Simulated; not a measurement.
Computed results, one entry a study.

InO (P-6m2): phonons and vibrational spectra. It takes space group P-6m2 (No. 187, hexagonal). The conventional cell has a = 3.409 Å, b = 3.409 Å, c = 15.843 Å, α = 90.00°, β = 90.00°, γ = 120.00°. In has 3 O at 2.11 Å nearest. O has 3 In at 2.11 Å nearest. Farther neighbours and most contacts between anions are not listed. The calculation used DFT r2SCAN, scalar-relativistic, plane waves, PAW, with cutoff 500 eV, 9×9×2 k-mesh, fixed occupations in one of its runs. The space group after relaxation (within 0.01 Å) is P-6m2. The volume per atom is 39.9 Å³, the gap on the k-mesh is 0.715 eV and the highest optical mode at the zone centre (no LO-TO term) is 436 cm⁻¹. The top of the zone-centre spectrum with the field is 532 cm⁻¹. The lowest optical zone-centre mode is 43.6 cm⁻¹ and the mean high-frequency dielectric constant is 2.63. The mean static dielectric constant is 3.72 and the largest Born charge (third of the trace) is 1.94 e. The imaginary modes at Γ (the only wavevector solved) are none. It took 3 runs, 9.5 min in all on 4 threads of Arm Neoverse N1, shared host (the runs of this entry). The structure is stable against zone-centre distortions, since no mode there is imaginary; runs at other wavevectors are not part of this account. Without the field, the optical modes at Γ span 44 to 436 cm⁻¹. Values taken over the cell's volume include its vacuum. With the macroscopic field of the longitudinal modes the top of the zone-centre spectrum lies at 532 cm⁻¹, against 436 cm⁻¹ without it. These are harmonic frequencies at zero temperature: anharmonic shifts, linewidths and thermal expansion are left out.

```xyz
4
Lattice="3.4094 0.0000 0.0000 -1.7047 2.9526 0.0000 0.0000 0.0000 15.8432" Properties=species:S:1:pos:R:3
In    1.7047    0.9842    9.3356
In    1.7047    0.9842    6.5075
O     0.0000    0.0000   10.1087
O     0.0000    0.0000    5.7344
```

[Logs are printed without paths, hosts, clocks, repeated set-up lines and the standing remarks that a program may print on its own settings, such as how far it seeks lower states.]

[Hosts, paths, dates, database ids (printed as entryN), source tags and the programs' standing remarks are cut or masked in the printed files.]
